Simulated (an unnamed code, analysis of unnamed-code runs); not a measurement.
# Vibrations at V_F in KPF6 (R-3)

Aim: the vibrational modes that V_F brings to KPF6 (R-3) at charge 0. Model: a cell of 64 host atoms with 1 F taken out, relaxed beforehand.

Program: the unnamed code. Level of theory: plane-wave PAW DFT, PBEsol; finite-displacement force constants among the atoms nearest to a defect, the others at rest; PAW set soft_1. Results are calculated unless marked as measured.

**1. The starting structure**

The cell holds 63 atoms: 8 K, 8 P and 47 F. Its edges and angles: a = 9.659 Å, b = 9.659 Å, c = 9.659 Å, α = 98.2°, β = 98.2°, γ = 98.2°. It derives from KPF6 (space group R-3). Nearest the centre at fractional (0.624, 0.462, 0.614): P57 at 1.65 Å, F51 at 2.22 Å, F32 at 2.25 Å, F37 at 2.42 Å, F14 at 2.45 Å, F45 at 2.74 Å, F44 at 2.80 Å, K56 at 2.94 Å.

The cell's shortest repeat is 9.7 Å.

**2. Vibrational modes, charge 0, moment 1**

Displacing only the atoms next to the defect is far cheaper than the whole cell and serves for modes that stay there; each atom costs up to six self-consistent solves.

The 13 atoms nearest to the defect's starting centre are displaced in turn, the others stay at rest.

phon.q0_M1/input.yaml reads:

```yaml
crystal:
  lattice:
    - [7.29980808, 4.21454616, 4.71586217]
    - [-7.29980808, 4.21454616, 4.71586217]
    - [0.0, -8.42909232, 4.71586217]
  atoms:
    - { symbol: K, position: [0.24893669826, 0.24967679821, 0.24824294178] }
    - { symbol: P, position: [0.00068029602, -0.0023629587, 0.00037870683] }
    - { symbol: F, position: [0.12572834193, 0.46380560297, 0.11896964243] }
    - { symbol: F, position: [0.11637817021, 0.11967320154, 0.45857839146] }
    - { symbol: F, position: [0.02782850843, 0.3785897911, 0.38393156846] }
    - { symbol: F, position: [0.39083572584, 0.37181630922, 0.02696107718] }
    - { symbol: F, position: [0.37840608746, 0.0384593919, 0.38566764996] }
    - { symbol: F, position: [0.45922512631, 0.11250651907, 0.122985663] }
    - { symbol: K, position: [0.25226280387, 0.25128938595, 0.74413753313] }
    - { symbol: P, position: [-0.0001715984, 5.019804e-05, 0.49895570273] }
    - { symbol: F, position: [0.11037818027, 0.45986148925, 0.62158664124] }
    - { symbol: F, position: [0.1154963835, 0.12023600289, 0.96206820673] }
    - { symbol: F, position: [0.04140077826, 0.38106040013, 0.88140046825] }
    - { symbol: F, position: [0.37066378443, 0.37612094192, 0.52908950717] }
    - { symbol: F, position: [0.3757144758, 0.03609486862, 0.88444069468] }
    - { symbol: F, position: [0.4637958515, 0.11715656106, 0.62383533007] }
    - { symbol: K, position: [0.24917223645, 0.75304916775, 0.24888606366] }
    - { symbol: P, position: [0.00190269397, 0.49781290815, 0.00163929682] }
    - { symbol: F, position: [0.12366158429, 0.96055428232, 0.11607400069] }
    - { symbol: F, position: [0.11575426867, 0.6162116525, 0.46427632788] }
    - { symbol: F, position: [0.0355593566, 0.88112636056, 0.37810126345] }
    - { symbol: F, position: [0.38599130327, 0.87404836364, 0.0358775469] }
    - { symbol: F, position: [0.3827744672, 0.55260495327, 0.38887330175] }
    - { symbol: F, position: [0.46429630387, 0.60882689725, 0.12180746659] }
    - { symbol: K, position: [0.25188450191, 0.74773405864, 0.74824620592] }
    - { symbol: P, position: [-0.00643857611, 0.50048103833, 0.50239912384] }
    - { symbol: F, position: [0.1220131145, 0.96304844153, 0.61542547747] }
    - { symbol: F, position: [0.1157777362, 0.62044805225, 0.96194123696] }
    - { symbol: F, position: [0.03820248211, 0.88211849996, 0.87785346966] }
    - { symbol: F, position: [0.38614162418, 0.87870707574, 0.53936236533] }
    - { symbol: F, position: [0.37750190365, 0.53970897663, 0.88307866278] }
    - { symbol: F, position: [0.46903527991, 0.61458686072, 0.63278480945] }
    - { symbol: K, position: [0.74448190728, 0.25158633251, 0.25138522159] }
    - { symbol: P, position: [0.49929990121, -0.0002677447, -0.00039094758] }
    - { symbol: F, position: [0.62807518837, 0.46013279663, 0.10461201139] }
    - { symbol: F, position: [0.61661135331, 0.12420026597, 0.46353486116] }
    - { symbol: F, position: [0.52956524551, 0.38282351525, 0.36472745648] }
    - { symbol: F, position: [0.88826590221, 0.3747644679, 0.04141931373] }
    - { symbol: F, position: [0.8775986006, 0.03715903222, 0.38280293804] }
    - { symbol: F, position: [0.96258643047, 0.11323101955, 0.1223814781] }
    - { symbol: K, position: [0.75735475836, 0.24039296729, 0.75742161971] }
    - { symbol: P, position: [0.50118004508, 0.00140513445, 0.50114829937] }
    - { symbol: F, position: [0.61295077296, 0.12551389385, 0.96342443826] }
    - { symbol: F, position: [0.54210727847, 0.39181424048, 0.86500557784] }
    - { symbol: F, position: [0.87039339188, 0.38519788303, 0.54108653248] }
    - { symbol: F, position: [0.87731794289, 0.03482139394, 0.88425521282] }
    - { symbol: F, position: [0.96421304413, 0.11910042378, 0.62011493546] }
    - { symbol: K, position: [0.74815249813, 0.74811102482, 0.25180521831] }
    - { symbol: P, position: [0.5029475755, 0.5001402405, -0.00618629461] }
    - { symbol: F, position: [0.62318171077, 0.96344728215, 0.11470177567] }
    - { symbol: F, position: [0.62721586557, 0.62133693933, 0.46913365874] }
    - { symbol: F, position: [0.53917699236, 0.88573666972, 0.37884851055] }
    - { symbol: F, position: [0.88531319601, 0.87516248687, 0.03817650186] }
    - { symbol: F, position: [0.87686041006, 0.54062739602, 0.38280761077] }
    - { symbol: F, position: [0.96252284276, 0.61419253156, 0.12208420255] }
    - { symbol: K, position: [0.74813709182, 0.75463048215, 0.7487178491] }
    - { symbol: P, position: [0.49778798149, 0.49924806791, 0.49765424049] }
    - { symbol: F, position: [0.62421016728, 0.96413262447, 0.61690235714] }
    - { symbol: F, position: [0.61540564392, 0.62811998708, 0.96035543668] }
    - { symbol: F, position: [0.53958244625, 0.88712975467, 0.87616583842] }
    - { symbol: F, position: [0.88324800946, 0.8805735287, 0.53951679985] }
    - { symbol: F, position: [0.87813035768, 0.53144803539, 0.88437596283] }
    - { symbol: F, position: [0.95892565868, 0.6218930833, 0.62129770968] }
  host:
    repeats: [2, 2, 2]
    atoms:
      - { symbol: K, position: [0.5, 0.5, 0.5] }
      - { symbol: P, position: [0.0, 0.0, 0.0] }
      # ... 6 more atoms of the perfect host
basis:
  ecutwfc: 420
  xc_grid: 2
hamiltonian:
  xc: pbesol
  pseudopotentials: { kind: paw, paw: { folder: soft_1 }, xc_functional: pbe }
kpoints:
  mp_grid: { grid: [1, 1, 1] }
magnetization:
  spin_polarized: true
  initial_magnetization: 1
  spin_locking: { lock_magnetization: hard }
scf:
  occupations: { method: fermi_dirac, width: 0.01 }
  max_iter: 100
output: {}
checkpoint:
  read: "../q0_M1.relax_smeared.run"
  write: "../phon.q0_M1.run"
  compress: false
  write_wavefunctions: false
  write_every: 100000
phonons:
  supercell: [1, 1, 1]
  displaced_sites: [13, 22, 31, 35, 36, 40, 43, 44, 50, 55, 56, 61, 62]
```

Command:

```bash
> dft run input.yaml --threads 4 --pin off --max-ram 11304MiB --backend cpu --events-out ev --progress --plain --runs-dir out
```

Numbers of over 12 decimals in the logs are rounded to 6 here.

The program printed:

```text
[... repeated set-up lines and file paths are left out, and long positions are rounded to six places ...]
Engine: dft, aarch64-unknown-linux-gnu
Pseudopotentials: kind: paw
Pseudopotential: K, paw, valence charge 9, recommended cutoff 420 eV (normal), soft_1/K.paw
Pseudopotential: P, paw, valence charge 5, recommended cutoff 420 eV (normal), soft_1/P.paw
Pseudopotential: F, paw, valence charge 7, recommended cutoff 420 eV (normal), soft_1/F.paw
Functional definition: PBEsol
  exchange = pbesol_x
  correlation = pbesol_c
Crystal: 63 atoms, lattice volume = 870.512 Å³
Basis set: ecut = 420 eV, 16965 PW (Γ), exchange–correlation on 144×144×144 points (8 copies of the dense FFT grid, shifted against one another)
Bands: 284, of which v1, the nominal top of the filled ones, is band 221 counted from 1 (220 counted from 0)
Symmetry: 1 space group operations
k-points: 1
Non-local potential: K, projectors of the file, l = 0: 3, l = 1: 2, l = 2: 2
Non-local potential: P, projectors of the file, l = 0: 2, l = 1: 2, l = 2: 1
Non-local potential: F, projectors of the file, l = 0: 2, l = 1: 2, l = 2: 1
PAW form: soft (Blöchl's): semilocal exchange-correlation on the pseudo side does not see the compensation charge
PAW frozen core: K, regenerated for the run's functional, and the local potential with it (the file was generated under x = pbe(κ = 0.804, μ = 0.219515), c = pbe(β = 0.066725))
PAW frozen core: P, regenerated for the run's functional, and the local potential with it (the file was generated under x = pbe(κ = 0.804, μ = 0.219515), c = pbe(β = 0.066725))
PAW frozen core: F, regenerated for the run's functional, and the local potential with it (the file was generated under x = pbe(κ = 0.804, μ = 0.219515), c = pbe(β = 0.066725))
PAW one-centre angular grid: K, 110 points (default); XC on 64 Gauss nodes
PAW one-centre angular grid: P, 110 points (default); XC on 64 Gauss nodes
PAW one-centre angular grid: F, 110 points (default); XC on 64 Gauss nodes
Initial density: read from a saved state, or passed on in memory by an earlier SCF of this step, an earlier step, the calling program or the single point that the run made first
Stability of the state it starts from, as read at its close in the collinear treatment: not read negative (Ritz values of 1 − χ₀K, real part plus size of imaginary part, from 1.0 to 1.2, by its mixing steps under no symmetry); [...]
Starting moments: Σ|m| = 1 μB on 63 of 63 sites; this step starts from the density that it was given
Initial wavefunctions: those read from a saved state, or passed on in memory by an earlier step or the calling program
Functional: x = pbesol(κ = 0.804, μ = 0.123457), c = pbesol(β = 0.046)
iter 1 solved again at ethr=1.81e-11 eV; its pass at ethr=3.10e-3 eV (dr2=7.97e-8 eV) is discarded
SCF iter   1: F=—  HF=-55714.836319 eV  |F-HF|=—  |Δ(HF+E_count)|=         —  Δρ=1.89e-6 (↑1.84e-6 ↓1.89e-6)  dr2=7.96e-8  dr2_m=2.45e-10  M=1.000 μB ∫|m|=1.036 μB  β_m=0.30  ethr=1.81e-11  ⟨swp⟩=2.5  Hψ=1583  notcnv=0
preconditioner: auto → Resta (q_TF=auto, 2.436 Å⁻¹)  ε∞=2.9  [insulator: Δε(μ)=3.586 eV  Ē_g=19.056 eV  σ=0.010 eV  W_gap=1.00  n_scr=212 (ndim 8)  ℏωp=25.9 eV  f_vac=0.186  D(μ)=0.00/eV (n_scr^D=0)  ε∞_Penn≈2.9]
spin=Collinear: Resta preconditioning applied to the charge; magnetization (m = ρ↑ − ρ↓) channel mixes plain (no charge-response kernel on spin).
SCF iter   2: F=—  HF=-55714.836319 eV  |F-HF|=—  |Δ(HF+E_count)|=   8.19e-9  Δρ=1.06e-6 (↑1.05e-6 ↓1.06e-6)  dr2=3.32e-8  dr2_m=9.08e-11  M=1.000 μB ∫|m|=1.036 μB  β_m=0.48  ethr=1.81e-11  ⟨swp⟩=2.0  Hψ=935  notcnv=0
SCF iter   3: F=—  HF=-55714.836319 eV  |F-HF|=—  |Δ(HF+E_count)|=   2.09e-8  Δρ=4.34e-7 (↑4.34e-7 ↓4.34e-7)  dr2=8.41e-9  dr2_m=1.45e-11  M=1.000 μB ∫|m|=1.036 μB  β_m=0.66  ethr=7.52e-12  ⟨swp⟩=2.5  Hψ=859  notcnv=0
[...]
SCF 77 converged in 4 iterations: F = -55714.836285 eV  dr2 = 3.10e-12
[...]
SCF 78 converged in 9 iterations: F = -55714.836277 eV  dr2 = 1.13e-12
[...]
SCF 79 converged in 5 iterations: F = -55714.836279 eV  dr2 = 1.53e-12
SCF converged after 5 iterations
Stability checked in part: among states of this total moment the steps that led to this state did not find it unstable. No probe was made; neither looks for a lower state of another moment (fixed_total_moment; see scf.lower_state_search)
Magnetization: 1.0000 μB (221.0000 up, 220.0000 down)
Absolute magnetization: 1.0403 μB (∫|ρ↑−ρ↓|, with the PAW one-centre terms)
Spin contamination: 0.0014 ħ² per cell (⟨S²⟩ above its minimum at these occupations)
Per-site moments (μB) at R_I (Å): [(0.000555976, 1.164614), (2.092493841560366e-5, 0.669756), (9.982685134510644e-6, 0.672058), [... 60 left out ...]
Free energy (F): -55714.836319 eV
Harris-Foulkes:  -55714.836319 eV  (|F-HF|=2.18e-11)
Internal energy: -55714.836319 eV  (E = F + TS)
E sigma→0 (E₀):  -55714.836319 eV
Fermi energy:    5.031165 (↑ 5.982013, ↓ 3.134934) eV
--- Per-component energies (eV) ---
  E_band       = -3457.585732
  E_kinetic    = 11979.473716
  E_local      = -37921.253117  (includes V_loc(G=0)·N_el)
  E_nonlocal   = 4435.765273
  E_hartree    = 14096.636132
  E_xc         = -5233.973584
  E_vxc        = -6431.325256  (∫ρ·V_xc dr)
  E_paw        = -19749.354750  (= ΣΔE_a)
  E_vpaw       = -3713.551565  (= ΣTr[D̂ρ^β])
  E_aug_tail   = 0.033289  (compensation charges beyond the density's cutoff)
  E_ewald      = -23325.389935
  E_core_change = 3.226656  (= ΣΔE_core)
  E_smearing   = -0.000000  (= −TS)
  E_closure    = 0.000000  (closes the sum)
  Σ components = -55714.836319   (vs F -55714.836319, Δ=0.00e0)
--- Forces (eV/Å), atoms counted from 1 ---
  atom   1  K      0.00106089    -0.00046572     0.00067382
  atom   2  P     -0.00508635     0.00262113     0.00367147
  [... 11 atoms left out ...]
  atom  14  F     -0.00037796     0.00021019    -0.00135375
  [... 17 atoms left out ...]
  atom  32  F     -0.00224294    -0.00053240    -0.00039523
  [... 4 atoms left out ...]
  atom  37  F      0.00070031     0.00052466    -0.00082848
  [... 3 atoms left out ...]
  atom  41  K      0.00089549    -0.00108294    -0.00063466
  [... 2 atoms left out ...]
  atom  44  F      0.00167911     0.00008146     0.00038936
  atom  45  F      0.00072515    -0.00066412    -0.00012386
  [... 5 atoms left out ...]
  atom  51  F      0.00075103     0.00183142    -0.00157390
  [... 4 atoms left out ...]
  atom  56  K      0.00091222    -0.00039243    -0.00044613
  atom  57  P      0.00185872    -0.00027630     0.00256664
  [... 4 atoms left out ...]
  atom  62  F      0.00132295     0.00002136     0.00073900
  [... 1 atom left out ...]
  max |Σ_I F_I| component: 2.32e-6 eV/Å
--- Band table (eV) ---
  k-point 0 ↑: bands = ["-25.2193", "-25.1615", "-25.1110", "-25.1031", [... 276 left out ...] "13.2044", "13.2212", "13.2221", "13.2549"]
  k-point 0 ↓: bands = ["-25.2186", "-25.1614", "-25.1102", "-25.1024", [... 276 left out ...] "13.2069", "13.2247", "13.2255", "13.2585"]
--- Phonons: 78 displaced members + reference (amplitude 0.0025 Å, Σ member SCF iterations 526) ---
  symmetry images taken by strict's conditions (phonons.symmetry_images: auto; settled by no image being taken that strict refuses)
  force constants formed among 13 of 63 sites (F 13, F 22, F 31, F 35, F 36, K 40, F 43, F 44, F 50, K 55, P 56, F 61, F 62); the other 50 at rest. The modes move the named sites alone.
  the frequencies, the zero-point energy and the sums are of the block with the acoustic sum rule laid on its rows. Row sums over every site: 5.3e-4 eV/Å² at the most
  transpose residual: 3.1e-4 eV/Å²
  largest component of a force at the reference: 2.6e-3 eV/Å on a named site, 7.7e-3 eV/Å on a site at rest
  frequencies among the named sites at Γ of the cell (cm⁻¹): 59.65 66.20 66.25 69.64 72.35 76.03 78.29 79.62 89.17 90.54 118.94 121.53 221.34 231.93 294.90 305.83 306.89 321.49 322.13 324.20 326.01 326.97 328.66 343.25 386.26 388.15 446.92 453.56 477.18 [...]
  unstable modes among the named sites: 0
  frequencies as built, with no sum rule (cm⁻¹): 59.65 66.21 66.25 69.64 72.35 76.03 78.29 79.62 89.16 90.54 118.94 121.53 221.34 231.93 294.90 305.83 306.89 321.49 322.13 324.20 326.02 326.97 328.66 343.25 386.26 388.15 446.92 453.56 477.18 482.00 537.68 [...]
  zero-point energy: 0.802530 eV/cell   skipped modes (ω ≤ 0): 0
  not written: the harmonic force-constant file, the file of eigenvectors (these modes' are written with the force constants), the density of states and the dispersion, which are of every site
```

Wall time 13 min (4 threads of Arm Neoverse V2, shared host); peak memory 1.7 GiB; 49 min of CPU time.

Reading the cycles: dr2 is the Hartree energy of the density residual (eV), the measure of convergence; HF is the Harris–Foulkes estimate of the energy, which meets the free energy F at convergence.

Frequencies (cm⁻¹): 60, 66, 66, 70, 72, 76, 78, 80, 89, 91, 119, 122, 221, 232, 295, 306, 307, 321, 322, 324, 326, 327, 329, 343, 386, 388, 447, 454, 477, 482, 538, 568, 587, 596, 599, 624, 687, 693, 778.

The highest modes, neighbours within 0.3 cm⁻¹ together, with the atoms that hold the largest share of the mass-weighted motion:

| mode (cm⁻¹) | modes | mostly on | share |
| --- | --- | --- | --- |
| 778 | 1 | F23 | 0.49 |
| 693 | 1 | P57 | 0.66 |
| 687 | 1 | P57 | 0.65 |
| 624 | 1 | 2 F atoms | 0.96 |
| 599 | 1 | F36 | 0.96 |
| 596 | 1 | F62 | 0.90 |
| 587 | 1 | F44 | 0.92 |
| 568 | 1 | 2 F atoms | 0.97 |
| 538 | 1 | 5 F atoms | 0.98 |
| 482 | 1 | 4 F atoms | 0.99 |
| 477 | 1 | 5 F atoms | 0.74 |
| 454 | 1 | 5 F atoms | 0.90 |

Displacements in the mode at 778 cm⁻¹, the longest set to 1:

| atom | x | y | z |
| --- | --- | --- | --- |
| F23 | -0.77 | 0.41 | -0.48 |
| P57 | 0.55 | -0.29 | 0.40 |
| F14 | -0.04 | -0.13 | -0.15 |
| F37 | 0.09 | 0.11 | -0.15 |
| F32 | -0.15 | -0.06 | 0.07 |
| F51 | -0.03 | 0.16 | 0.07 |
| F45 | 0.01 | 0.03 | 0.02 |
| F44 | -0.02 | -0.02 | 0.02 |

**3. What came out**

```json
{
 "atoms displaced": "13",
 "highest modes": "778, 693, 687, 624 cm⁻¹",
 "highest mode lies on": "F23, share 0.49"
}
```

**Reading.** The highest mode among the displaced atoms lies at 778 cm⁻¹, with a share of 0.49 on F23. No mode lies more than 3 % above the host's highest zone-centre mode (892 cm⁻¹, from a linear-response run of the host's unit cell, which may be at another functional or a lower cutoff, so it is good to some per cent); those near or below it would mix with host modes that the held atoms shut out, so they aren't local modes for certain. In the relaxed cell the nearest neighbours of F23 are P57 at 1.61 Å, F14 at 2.32 Å and F37 at 2.32 Å. Limits: harmonic modes at zero temperature, the far atoms held, one cell of 63 atoms sampled at the zone centre, and PBEsol's own bond lengths, which move frequencies by a few per cent.

[Logs are printed without paths, hosts, clocks, repeated set-up lines and the standing remarks that a program may print on its own settings, such as how far it seeks lower states.]

[Hosts, paths, dates, database ids (printed as entryN), source tags and the programs' standing remarks are cut or masked in the printed files.]

[For some hosts the program warned that the k-mesh of the response run may be too coarse for force constants and the static dielectric constant; such warnings are not shown here.]
